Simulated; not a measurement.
# Be3N2 (P6_3/mmc): H_N, q = 0

One charge state (0) of a hydrogen on a lattice site in Be3N2 (P6_3/mmc), run in a cell of 120 host atoms with 1 N taken out and 1 H put in.

Program: an electronic-structure code. Level of theory: plane-wave PAW DFT, PBEsol; relaxation and single points of a defect supercell. Results are calculated unless marked as measured.

## (1) The structure

The cell holds 120 atoms: 72 Be, 47 N and 1 H. Its edges and angles: a = 9.829 Å, b = 9.829 Å, c = 9.710 Å, α = 90.0°, β = 90.0°, γ = 120.0°. It derives from Be3N2 (space group P6_3/mmc). Nearest the centre at fractional (0.500, 0.500, 0.500): H112 at 0.00 Å, Be42 at 1.81 Å, Be70 at 1.81 Å, Be95 at 1.81 Å, Be94 at 1.81 Å, Be101 at 1.81 Å, Be6 at 1.81 Å, Be103 at 2.43 Å.

Screening for the image-charge correction: ε∞ = (4.54, 4.54, 5.47), ε0 = (11.71, 11.71, 32.82), from a response run on this crystal (DFPT, PBEsol) at that run's own cell.

The cell's shortest repeat is 9.7 Å.

The total moment is held at 2 μB.

## (2) Relaxing the atoms, PBEsol

Each atom starts 0.05 Å or so off its site in a random direction: a symmetric start keeps its symmetry, and would miss off-centre moves and Jahn–Teller distortions. Forces are taken at one point at (¼, ¼, ¼). The moment is locked at 2 μB to get this spin state; other moments, where tried, are runs of their own.

q0_M2.relax/input.yaml

```yaml
crystal:
  lattice:
    - [8.51188336, 4.91433815, 0.0]
    - [-8.51188336, 4.91433815, 0.0]
    - [0.0, 0.0, 9.71005664]
  atoms:
    - { symbol: Be, position: [0.0, 0.33333333, 0.07824696] }
    - { symbol: Be, position: [0.16666667, 0.16666667, 0.07824696] }
    - { symbol: Be, position: [0.33333333, 0.0, 0.07824696] }
    - { symbol: Be, position: [0.0, 0.16666667, 0.57824696] }
    - { symbol: Be, position: [0.16666667, 0.0, 0.57824696] }
    - { symbol: Be, position: [0.33333333, 0.33333333, 0.57824696] }
    - { symbol: Be, position: [0.0, 0.16666667, 0.92175304] }
    - { symbol: Be, position: [0.16666667, 0.0, 0.92175304] }
    - { symbol: Be, position: [0.33333333, 0.33333333, 0.92175304] }
    - { symbol: Be, position: [0.0, 0.33333333, 0.42175304] }
    - { symbol: Be, position: [0.16666667, 0.16666667, 0.42175304] }
    - { symbol: Be, position: [0.33333333, 0.0, 0.42175304] }
    - { symbol: Be, position: [0.0, 0.0, 0.25] }
    - { symbol: Be, position: [0.16666667, 0.33333333, 0.25] }
    - { symbol: Be, position: [0.33333333, 0.16666667, 0.25] }
    - { symbol: Be, position: [0.0, 0.0, 0.75] }
    - { symbol: Be, position: [0.16666667, 0.33333333, 0.75] }
    - { symbol: Be, position: [0.33333333, 0.16666667, 0.75] }
    - { symbol: "N", position: [0.0, 0.0, 0.0] }
    - { symbol: "N", position: [0.16666667, 0.33333333, 0.0] }
    - { symbol: "N", position: [0.33333333, 0.16666667, 0.0] }
    - { symbol: "N", position: [0.0, 0.0, 0.5] }
    - { symbol: "N", position: [0.16666667, 0.33333333, 0.5] }
    - { symbol: "N", position: [0.33333333, 0.16666667, 0.5] }
    - { symbol: "N", position: [0.0, 0.33333333, 0.25] }
    - { symbol: "N", position: [0.16666667, 0.16666667, 0.25] }
    - { symbol: "N", position: [0.33333333, 0.0, 0.25] }
    - { symbol: "N", position: [0.0, 0.16666667, 0.75] }
    - { symbol: "N", position: [0.16666667, 0.0, 0.75] }
    - { symbol: "N", position: [0.33333333, 0.33333333, 0.75] }
    - { symbol: Be, position: [0.0, 0.83333333, 0.07824696] }
    - { symbol: Be, position: [0.16666667, 0.66666667, 0.07824696] }
    - { symbol: Be, position: [0.33333333, 0.5, 0.07824696] }
    - { symbol: Be, position: [0.0, 0.66666667, 0.57824696] }
    - { symbol: Be, position: [0.16666667, 0.5, 0.57824696] }
    - { symbol: Be, position: [0.33333333, 0.83333333, 0.57824696] }
    - { symbol: Be, position: [0.0, 0.66666667, 0.92175304] }
    - { symbol: Be, position: [0.16666667, 0.5, 0.92175304] }
    - { symbol: Be, position: [0.33333333, 0.83333333, 0.92175304] }
    - { symbol: Be, position: [0.0, 0.83333333, 0.42175304] }
    - { symbol: Be, position: [0.16666667, 0.66666667, 0.42175304] }
    - { symbol: Be, position: [0.33333333, 0.5, 0.42175304] }
    - { symbol: Be, position: [0.0, 0.5, 0.25] }
    - { symbol: Be, position: [0.16666667, 0.83333333, 0.25] }
    - { symbol: Be, position: [0.33333333, 0.66666667, 0.25] }
    - { symbol: Be, position: [0.0, 0.5, 0.75] }
    - { symbol: Be, position: [0.16666667, 0.83333333, 0.75] }
    - { symbol: Be, position: [0.33333333, 0.66666667, 0.75] }
    - { symbol: "N", position: [0.0, 0.5, 0.0] }
    - { symbol: "N", position: [0.16666667, 0.83333333, 0.0] }
    - { symbol: "N", position: [0.33333333, 0.66666667, 0.0] }
    - { symbol: "N", position: [0.0, 0.5, 0.5] }
    - { symbol: "N", position: [0.16666667, 0.83333333, 0.5] }
    - { symbol: "N", position: [0.33333333, 0.66666667, 0.5] }
    - { symbol: "N", position: [0.0, 0.83333333, 0.25] }
    - { symbol: "N", position: [0.16666667, 0.66666667, 0.25] }
    - { symbol: "N", position: [0.33333333, 0.5, 0.25] }
    - { symbol: "N", position: [0.0, 0.66666667, 0.75] }
    - { symbol: "N", position: [0.16666667, 0.5, 0.75] }
    - { symbol: "N", position: [0.33333333, 0.83333333, 0.75] }
    - { symbol: Be, position: [0.5, 0.33333333, 0.07824696] }
    - { symbol: Be, position: [0.66666667, 0.16666667, 0.07824696] }
    - { symbol: Be, position: [0.83333333, 0.0, 0.07824696] }
    - { symbol: Be, position: [0.5, 0.16666667, 0.57824696] }
    - { symbol: Be, position: [0.66666667, 0.0, 0.57824696] }
    - { symbol: Be, position: [0.83333333, 0.33333333, 0.57824696] }
    - { symbol: Be, position: [0.5, 0.16666667, 0.92175304] }
    - { symbol: Be, position: [0.66666667, 0.0, 0.92175304] }
    - { symbol: Be, position: [0.83333333, 0.33333333, 0.92175304] }
    - { symbol: Be, position: [0.5, 0.33333333, 0.42175304] }
    - { symbol: Be, position: [0.66666667, 0.16666667, 0.42175304] }
    - { symbol: Be, position: [0.83333333, 0.0, 0.42175304] }
    - { symbol: Be, position: [0.5, 0.0, 0.25] }
    - { symbol: Be, position: [0.66666667, 0.33333333, 0.25] }
    - { symbol: Be, position: [0.83333333, 0.16666667, 0.25] }
    - { symbol: Be, position: [0.5, 0.0, 0.75] }
    - { symbol: Be, position: [0.66666667, 0.33333333, 0.75] }
    - { symbol: Be, position: [0.83333333, 0.16666667, 0.75] }
    - { symbol: "N", position: [0.5, 0.0, 0.0] }
    - { symbol: "N", position: [0.66666667, 0.33333333, 0.0] }
    - { symbol: "N", position: [0.83333333, 0.16666667, 0.0] }
    - { symbol: "N", position: [0.5, 0.0, 0.5] }
    - { symbol: "N", position: [0.66666667, 0.33333333, 0.5] }
    - { symbol: "N", position: [0.83333333, 0.16666667, 0.5] }
    - { symbol: "N", position: [0.5, 0.33333333, 0.25] }
    - { symbol: "N", position: [0.66666667, 0.16666667, 0.25] }
    - { symbol: "N", position: [0.83333333, 0.0, 0.25] }
    - { symbol: "N", position: [0.5, 0.16666667, 0.75] }
    - { symbol: "N", position: [0.66666667, 0.0, 0.75] }
    - { symbol: "N", position: [0.83333333, 0.33333333, 0.75] }
    - { symbol: Be, position: [0.5, 0.83333333, 0.07824696] }
    - { symbol: Be, position: [0.66666667, 0.66666667, 0.07824696] }
    - { symbol: Be, position: [0.83333333, 0.5, 0.07824696] }
    - { symbol: Be, position: [0.5, 0.66666667, 0.57824696] }
    - { symbol: Be, position: [0.66666667, 0.5, 0.57824696] }
    - { symbol: Be, position: [0.83333333, 0.83333333, 0.57824696] }
    - { symbol: Be, position: [0.5, 0.66666667, 0.92175304] }
    - { symbol: Be, position: [0.66666667, 0.5, 0.92175304] }
    - { symbol: Be, position: [0.83333333, 0.83333333, 0.92175304] }
    - { symbol: Be, position: [0.5, 0.83333333, 0.42175304] }
    - { symbol: Be, position: [0.66666667, 0.66666667, 0.42175304] }
    - { symbol: Be, position: [0.83333333, 0.5, 0.42175304] }
    - { symbol: Be, position: [0.5, 0.5, 0.25] }
    - { symbol: Be, position: [0.66666667, 0.83333333, 0.25] }
    - { symbol: Be, position: [0.83333333, 0.66666667, 0.25] }
    - { symbol: Be, position: [0.5, 0.5, 0.75] }
    - { symbol: Be, position: [0.66666667, 0.83333333, 0.75] }
    - { symbol: Be, position: [0.83333333, 0.66666667, 0.75] }
    - { symbol: "N", position: [0.5, 0.5, 0.0] }
    - { symbol: "N", position: [0.66666667, 0.83333333, 0.0] }
    - { symbol: "N", position: [0.83333333, 0.66666667, 0.0] }
    - { symbol: H, position: [0.5, 0.5, 0.5] }
    - { symbol: "N", position: [0.66666667, 0.83333333, 0.5] }
    - { symbol: "N", position: [0.83333333, 0.66666667, 0.5] }
    - { symbol: "N", position: [0.5, 0.83333333, 0.25] }
    - { symbol: "N", position: [0.66666667, 0.66666667, 0.25] }
    - { symbol: "N", position: [0.83333333, 0.5, 0.25] }
    - { symbol: "N", position: [0.5, 0.66666667, 0.75] }
    - { symbol: "N", position: [0.66666667, 0.5, 0.75] }
    - { symbol: "N", position: [0.83333333, 0.83333333, 0.75] }
  host:
    repeats: [2, 2, 1]
    atoms:
      - { symbol: Be, position: [0.0, 0.66666667, 0.07824696] }
      - { symbol: Be, position: [0.33333333, 0.33333333, 0.07824696] }
      # ... 28 more atoms of the perfect host
basis:
  ecutwfc: 420
  xc_grid: 2
hamiltonian:
  xc: pbesol
kpoints:
  mp_grid: { grid: [1, 1, 1], shift: [0.25, 0.25, 0.25] }
magnetization:
  spin_polarized: true
  initial_magnetization: 2
  spin_locking: { lock_magnetization: hard }
scf:
  occupations: { method: fixed }
  max_iter: 100
output:
  forces: true
  charged_corrections:
    epsilon: [4.54, 4.54, 5.47]
    static_epsilon: [11.71, 11.71, 32.82]
    defect_position: [0.5, 0.5, 0.5]
relax:
  f_tol: 0.02
  max_steps: 80
  random_displacement: { amplitude: 0.05, seed: 9435 }
checkpoint:
  write: "../q0_M2.relax.run"
  compress: false
  write_wavefunctions: true
  write_every: 100000
```

The run is started by

```sh
> dft run input.yaml --threads 4 --pin off --max-ram 7536MiB --backend cpu --events-out ev --progress --plain --runs-dir out
```

Numbers of over 12 decimals in the logs are rounded to 6 here.

The program printed:

```text
[... repeated set-up lines and file paths are left out, and long positions are rounded to six places ...]
Engine: dft, aarch64-unknown-linux-gnu
Pseudopotentials: kind: paw
Pseudopotential: Be, paw, valence charge 2, recommended cutoff 420 eV (normal), Be.paw
Pseudopotential: N, paw, valence charge 5, recommended cutoff 420 eV (normal), N.paw
Pseudopotential: H, paw, valence charge 1, recommended cutoff 420 eV (normal), H.paw
Functional definition: PBEsol
  exchange = pbesol_x
  correlation = pbesol_c
Crystal: 120 atoms, lattice volume = 812.349 Å³
Basis set: ecut = 420 eV, 15933 PW (Γ), exchange–correlation on 144×144×144 points (8 copies of the dense FFT grid, shifted against one another)
Bands: 311, of which v1, the nominal top of the filled ones, is band 190 counted from 1 (189 counted from 0)
Symmetry: 1 space group operations
k-points: 1
Non-local potential: Be, projectors of the file, l = 0: 2, l = 1: 2, l = 2: 1
Non-local potential: N, projectors of the file, l = 0: 2, l = 1: 2, l = 2: 1
Non-local potential: H, projectors of the file, l = 0: 2, l = 1: 1
PAW form: soft (Blöchl's): semilocal exchange-correlation on the pseudo side does not see the compensation charge
PAW frozen core: Be, regenerated for the run's functional, and the local potential with it (the file was generated under x = pbe(κ = 0.804, μ = 0.219515), c = pbe(β = 0.066725))
PAW frozen core: N, regenerated for the run's functional, and the local potential with it (the file was generated under x = pbe(κ = 0.804, μ = 0.219515), c = pbe(β = 0.066725))
PAW one-centre angular grid: Be, 110 points (default); XC on 64 Gauss nodes
PAW one-centre angular grid: N, 110 points (default); XC on 64 Gauss nodes
PAW one-centre angular grid: H, 110 points (default); XC on 64 Gauss nodes
Initial density: superposition of atomic densities (chi_scale 0.1, normalization cell, long waves kept (reshape's long-wave potential 0.25 eV rms))
Starting moments: Σ|m| = 2 μB on 120 of 120 sites
Initial wavefunctions: pseudopotential atomic-orbital guess
Functional: x = pbesol(κ = 0.804, μ = 0.123457), c = pbesol(β = 0.046)
SCF iter   1: F=—  HF=-24473.765269 eV  |F-HF|=—  |Δ(HF+E_count)|=         —  Δρ=5.94e-2 (↑5.86e-2 ↓5.94e-2)  dr2=1.30e2  dr2_m=1.81e-1  M=2.000 μB ∫|m|=2.002 μB  β_m=0.30  ethr=3.10e-3  ⟨swp⟩=6.0  Hψ=2294  notcnv=0  defer=232
preconditioner: auto → Resta (q_TF=auto, 2.404 Å⁻¹)  ε∞=3.4  [insulator: Δε(μ)=0.146 eV  Ē_g=16.341 eV  n_scr=198 (ndim 8)  ℏωp=25.4 eV  f_vac=0.000  ε∞_Penn≈3.4]
spin=Collinear: Resta preconditioning applied to the charge; magnetization (m = ρ↑ − ρ↓) channel mixes plain (no charge-response kernel on spin).
SCF iter   2: F=—  HF=-24443.564266 eV  |F-HF|=—  |Δ(HF+E_count)|=    3.02e1  Δρ=3.10e-2 (↑3.05e-2 ↓3.10e-2)  dr2=3.55e1  dr2_m=1.04e-1  M=2.000 μB ∫|m|=2.003 μB  β_m=0.45  ethr=3.10e-3  ⟨swp⟩=2.0  Hψ=1017  notcnv=0  defer=235
SCF iter   3: F=—  HF=-24434.336544 eV  |F-HF|=—  |Δ(HF+E_count)|=    9.23e0  Δρ=1.22e-2 (↑1.22e-2 ↓1.22e-2)  dr2=3.04e0  dr2_m=1.39e-2  M=2.000 μB ∫|m|=2.036 μB  β_m=0.70  ethr=3.10e-3  ⟨swp⟩=2.5  Hψ=887  notcnv=0  defer=235
SCF iter   4: F=—  HF=-24433.896561 eV  |F-HF|=—  |Δ(HF+E_count)|=   4.40e-1  Δρ=1.99e-3 (↑1.99e-3 ↓1.67e-3)  dr2=1.22e-1  dr2_m=1.45e-3  M=2.000 μB ∫|m|=2.062 μB  β_m=0.67  ethr=7.99e-4  ⟨swp⟩=2.0  Hψ=664  notcnv=0  defer=236
SCF iter   5: F=—  HF=-24433.887319 eV  |F-HF|=—  |Δ(HF+E_count)|=   9.24e-3  Δρ=6.43e-4 (↑6.43e-4 ↓6.40e-4)  dr2=1.07e-2  dr2_m=1.62e-4  M=2.000 μB ∫|m|=2.061 μB  β_m=0.73  ethr=3.21e-5  ⟨swp⟩=3.0  Hψ=691  notcnv=0  defer=238
SCF iter   6: F=—  HF=-24433.889483 eV  |F-HF|=—  |Δ(HF+E_count)|=   2.16e-3  Δρ=2.50e-4 (↑2.50e-4 ↓2.42e-4)  dr2=1.48e-3  dr2_m=1.66e-5  M=2.000 μB ∫|m|=2.062 μB  β_m=0.78  ethr=2.82e-6  ⟨swp⟩=2.0  Hψ=764  notcnv=0  defer=238
SCF iter   7: F=—  HF=-24433.889633 eV  |F-HF|=—  |Δ(HF+E_count)|=   1.50e-4  Δρ=7.46e-5 (↑7.46e-5 ↓6.60e-5)  dr2=1.41e-4  dr2_m=1.88e-6  M=2.000 μB ∫|m|=2.062 μB  β_m=0.71  ethr=3.90e-7  ⟨swp⟩=2.0  Hψ=909  notcnv=0  defer=238
SCF iter   8: F=—  HF=-24433.889612 eV  |F-HF|=—  |Δ(HF+E_count)|=   2.08e-5  Δρ=2.31e-5 (↑2.31e-5 ↓2.07e-5)  dr2=1.20e-5  dr2_m=4.63e-7  M=2.000 μB ∫|m|=2.062 μB  β_m=0.76  ethr=3.71e-8  ⟨swp⟩=2.0  Hψ=762  notcnv=0  defer=238
SCF iter   9: F=—  HF=-24433.889614 eV  |F-HF|=—  |Δ(HF+E_count)|=   1.40e-6  Δρ=7.34e-6 (↑7.34e-6 ↓5.16e-6)  dr2=9.71e-7  dr2_m=6.16e-8  M=2.000 μB ∫|m|=2.062 μB  β_m=0.82  ethr=2.63e-9  ⟨swp⟩=3.0  Hψ=1280  notcnv=0
SCF iter  10: F=-24433.889614 eV  HF=-24433.889614 eV  |F-HF|=1.05e-7  |Δ(HF+E_count)|=   2.19e-7  Δρ=2.33e-6 (↑2.33e-6 ↓2.05e-6)  dr2=1.49e-7  dr2_m=2.85e-9  M=2.000 μB ∫|m|=2.062 μB  ethr=2.56e-10  ⟨swp⟩=2.5  Hψ=1011  notcnv=0
SCF 1 converged in 10 iterations: F = -24433.889614 eV  dr2 = 1.49e-7
  greatest PAW one-centre occupation: 0.790 electrons in one spin orbital (limit 2), on the N atom at site 55 (counted from 0), in its partial waves of l = 0
relax step   1: F+E_penalty+E_count = -24433.88961380 eV  Δ(F+E_penalty+E_count) = +0.000e0 eV  max|allowed force component| = 2.074e0 eV/Å  Δτ_max = 0.0000 Å  (10 SCF iters, dr2 threshold 1.00e-5 eV, accepted)
[...]
relax step   2: F+E_penalty+E_count = -24435.87747264 eV  Δ(F+E_penalty+E_count) = -1.988e0 eV  max|allowed force component| = 1.111e0 eV/Å  Δτ_max = 0.0933 Å  (5 SCF iters, dr2 threshold 1.00e-4 eV, accepted)
relax step   3: F+E_penalty+E_count = -24436.70667447 eV  Δ(F+E_penalty+E_count) = -8.292e-1 eV  max|allowed force component| = 3.545e-1 eV/Å  Δτ_max = 0.0628 Å  (5 SCF iters, dr2 threshold 7.71e-5 eV, accepted)
relax step   4: F+E_penalty+E_count = -24436.81979353 eV  Δ(F+E_penalty+E_count) = -1.131e-1 eV  max|allowed force component| = 5.461e-1 eV/Å  Δτ_max = 0.1137 Å  (6 SCF iters, dr2 threshold 1.28e-5 eV, accepted)
relax step   5: F+E_penalty+E_count = -24436.95149924 eV  Δ(F+E_penalty+E_count) = -1.317e-1 eV  max|allowed force component| = 2.431e-1 eV/Å  Δτ_max = 0.1984 Å  (6 SCF iters, dr2 threshold 3.04e-5 eV, accepted)
relax step   6: F+E_penalty+E_count = -24436.95808397 eV  Δ(F+E_penalty+E_count) = -6.585e-3 eV  max|allowed force component| = 3.000e-1 eV/Å  Δτ_max = 0.1427 Å  (6 SCF iters, dr2 threshold 1.17e-5 eV, accepted)
relax step   7: F+E_penalty+E_count = -24436.96291838 eV  Δ(F+E_penalty+E_count) = -4.834e-3 eV  max|allowed force component| = 1.338e-1 eV/Å  Δτ_max = 0.0838 Å  (6 SCF iters, dr2 threshold 1.78e-5 eV, accepted)
relax step   8: F+E_penalty+E_count = -24436.97322025 eV  Δ(F+E_penalty+E_count) = -1.030e-2 eV  max|allowed force component| = 5.805e-2 eV/Å  Δτ_max = 0.0670 Å  (6 SCF iters, dr2 threshold 3.57e-6 eV, accepted)
relax step   9: F+E_penalty+E_count = -24436.97193688 eV  Δ(F+E_penalty+E_count) = +1.283e-3 eV  max|allowed force component| = 6.789e-2 eV/Å  Δτ_max = 0.0648 Å  (7 SCF iters, dr2 threshold 6.34e-7 eV, rejected (line search))
relax step  10: F+E_penalty+E_count = -24436.97509727 eV  Δ(F+E_penalty+E_count) = -1.877e-3 eV  max|allowed force component| = 3.075e-2 eV/Å  Δτ_max = 0.0276 Å  (8 SCF iters, accepted)
[...]
relax step  11: F+E_penalty+E_count = -24436.97544494 eV  Δ(F+E_penalty+E_count) = -3.477e-4 eV  max|allowed force component| = 1.217e-2 eV/Å  Δτ_max = 0.0129 Å  (5 SCF iters, accepted)
NSCF: frozen V_eff on 1 k-points
the band table was solved once a step of the walk had ended and its energy, with any forces and stress, was formed, with the checks that follow a solve (3308 applications of the Hamiltonian). They found nothing against the state; [...]
SCF converged after 5 iterations
Magnetization: 2.0000 μB (191.0000 up, 189.0000 down)
Absolute magnetization: 2.0548 μB (∫|ρ↑−ρ↓|, with the PAW one-centre terms)
Spin contamination: 0.0040 ħ² per cell (⟨S²⟩ above its minimum at these occupations)
Per-site moments (μB) at R_I (Å): [(0.000134762, 0.686663), (4.982852529809653e-5, 0.687006), (0.000106265, 0.686443), [... 117 left out ...]
Free energy (F): -24436.975445 eV
Harris-Foulkes:  -24436.975445 eV  (|F-HF|=2.56e-8)
Internal energy: -24436.975445 eV  (E = F + TS)
E sigma→0 (E₀):  -24436.975445 eV
Fermi energy:    10.795211 (↑ 10.795211, ↓ 7.525806) eV
--- Per-component energies (eV) ---
  E_band       = 644.569289
  E_kinetic    = 7857.800495
  E_local      = -9761.825349  (includes V_loc(G=0)·N_el)
  E_nonlocal   = 2477.727041
  E_hartree    = 3132.432610
  E_xc         = -4285.971792
  E_vxc        = -5170.460072  (∫ρ·V_xc dr)
  E_paw        = -9899.329721  (= ΣΔE_a)
  E_vpaw       = -1023.541269  (= ΣTr[D̂ρ^β])
  E_aug_tail   = 0.003383  (compensation charges beyond the density's cutoff)
  E_ewald      = -13959.819013
  E_core_change = 2.006900  (= ΣΔE_core)
  E_smearing   = -0.000000  (= −TS)
  E_closure    = 0.000000  (closes the sum)
  Σ components = -24436.975445   (vs F -24436.975445, Δ=0.00e0)
--- Forces (eV/Å), atoms counted from 1 ---
  atom   1  Be    -0.00142366     0.00049490     0.00053129
  atom   2  Be     0.00064799    -0.00132472     0.00186805
  [... 3 atoms left out ...]
  atom   6  Be    -0.00426794    -0.00503193    -0.01040937
  [... 35 atoms left out ...]
  atom  42  Be     0.00395681    -0.00248106     0.00665560
  [... 27 atoms left out ...]
  atom  70  Be    -0.00549526    -0.00122629    -0.01094554
  [... 12 atoms left out ...]
  atom  83  N     -0.00250070     0.00080976     0.00562432
  [... 10 atoms left out ...]
  atom  94  Be     0.00295941     0.00312290    -0.00157523
  atom  95  Be    -0.00341008     0.00534148    -0.00018573
  [... 5 atoms left out ...]
  atom 101  Be     0.00083841     0.00660880     0.01217414
  [... 1 atom left out ...]
  atom 103  Be     0.00433318    -0.00637379    -0.00133886
  [... 2 atoms left out ...]
  atom 106  Be    -0.00277529     0.00560404     0.00217788
  [... 5 atoms left out ...]
  atom 112  H     -0.00048678    -0.00021932    -0.00108015
  [... 8 atoms left out ...]
  max |Σ_I F_I| component: 4.23e-5 eV/Å
--- Band table (eV) ---
  k-point 0 ↑: bands = ["-8.2852", "-8.0310", "-7.9998", "-7.9070", [... 303 left out ...] "19.3947", "19.4152", "19.5046", "19.5219"]
  k-point 0 ↓: bands = ["-8.2702", "-8.0158", "-7.9843", "-7.8890", [... 303 left out ...] "19.4212", "19.4697", "19.5347", "19.5528"]
--- Relaxed structure (11 steps of the walk, 10 accepted, 0 SCFs on fresh bases) ---
  F+E_penalty+E_count = -24436.97544494 eV   max|allowed force component| = 1.217e-2 eV/Å
  atoms:
    - { symbol: Be, position: [0.000310, 0.333108, 0.078071] }
    - { symbol: Be, position: [0.167473, 0.166845, 0.078059] }
    [... 3 atoms left out ...]
    - { symbol: Be, position: [0.321676, 0.318541, 0.574551] }
    [... 35 atoms left out ...]
    - { symbol: Be, position: [0.322673, 0.498912, 0.425025] }
    [... 27 atoms left out ...]
    - { symbol: Be, position: [0.499489, 0.321398, 0.425412] }
    [... 12 atoms left out ...]
    - { symbol: N, position: [0.669318, 0.329934, 0.499779] }
    [... 10 atoms left out ...]
    - { symbol: Be, position: [0.500915, 0.679617, 0.572909] }
    - { symbol: Be, position: [0.678728, 0.498820, 0.576456] }
    [... 5 atoms left out ...]
    - { symbol: Be, position: [0.676823, 0.675495, 0.426998] }
    [... 1 atom left out ...]
    - { symbol: Be, position: [0.498953, 0.498564, 0.252928] }
    [... 2 atoms left out ...]
    - { symbol: Be, position: [0.501285, 0.498732, 0.744925] }
    [... 5 atoms left out ...]
    - { symbol: H, position: [0.490307, 0.543679, 0.490197] }
    [... 8 atoms left out ...]
```

It took 4.4 min on 4 threads of Arm Neoverse V2, shared host; peak memory 2.9 GiB; 17 min of CPU time.

Relaxation path:

```tsv
step	energy less that of the first step (eV)	largest force component (eV/Å)
1	0.0000	2.0736
2	-1.9879	1.1108
3	-2.8171	0.3545
4	-2.9302	0.5461
5	-3.0619	0.2431
6	-3.0685	0.3000
7	-3.0733	0.1338
8	-3.0836	0.0580
9	-3.0823	0.0679
10	-3.0855	0.0308
11	-3.0858	0.0122
```

Relaxation step 9 was tried and not accepted.

The atoms that moved most (Å, from the sites as typed, ahead of the random displacement):

```tsv
atom	dx	dy	dz	length
H112	-0.454	0.168	-0.095	0.494
Be6	0.027	-0.129	-0.036	0.136
Be94	-0.102	0.070	-0.052	0.134
Be95	0.113	0.055	-0.018	0.127
Be70	0.097	-0.060	0.035	0.120
Be101	0.011	0.095	0.051	0.108
Be42	-0.081	-0.056	0.032	0.104
N54	-0.065	0.001	0.000	0.065
```

The largest force component ends at 0.0122 eV/Å, within the tolerance of 0.02 eV/Å. The energy fell by 3.09 eV, counted from the randomly displaced start.

Neighbours of H112 at the end:

```tsv
atom	distance (Å)
Be94	1.517
Be42	1.607
Be101	1.744
Be6	2.156
Be95	2.268
Be70	2.318
Be103	2.356
N54	2.456
```

(Part 1 of 2 ends here.)

[Logs are printed without paths, hosts, clocks, repeated set-up lines and the standing remarks that a program may print on its own settings, such as how far it seeks lower states.]

[Hosts, paths, dates, database ids (printed as entryN), source tags and the programs' standing remarks are cut or masked in the printed files.]

[A defect's name tells the site on which it was built; relaxed atoms can leave that site.]

[For some hosts the program warned that the k-mesh of the response run may be too coarse for force constants and the static dielectric constant; such warnings are not shown here.]
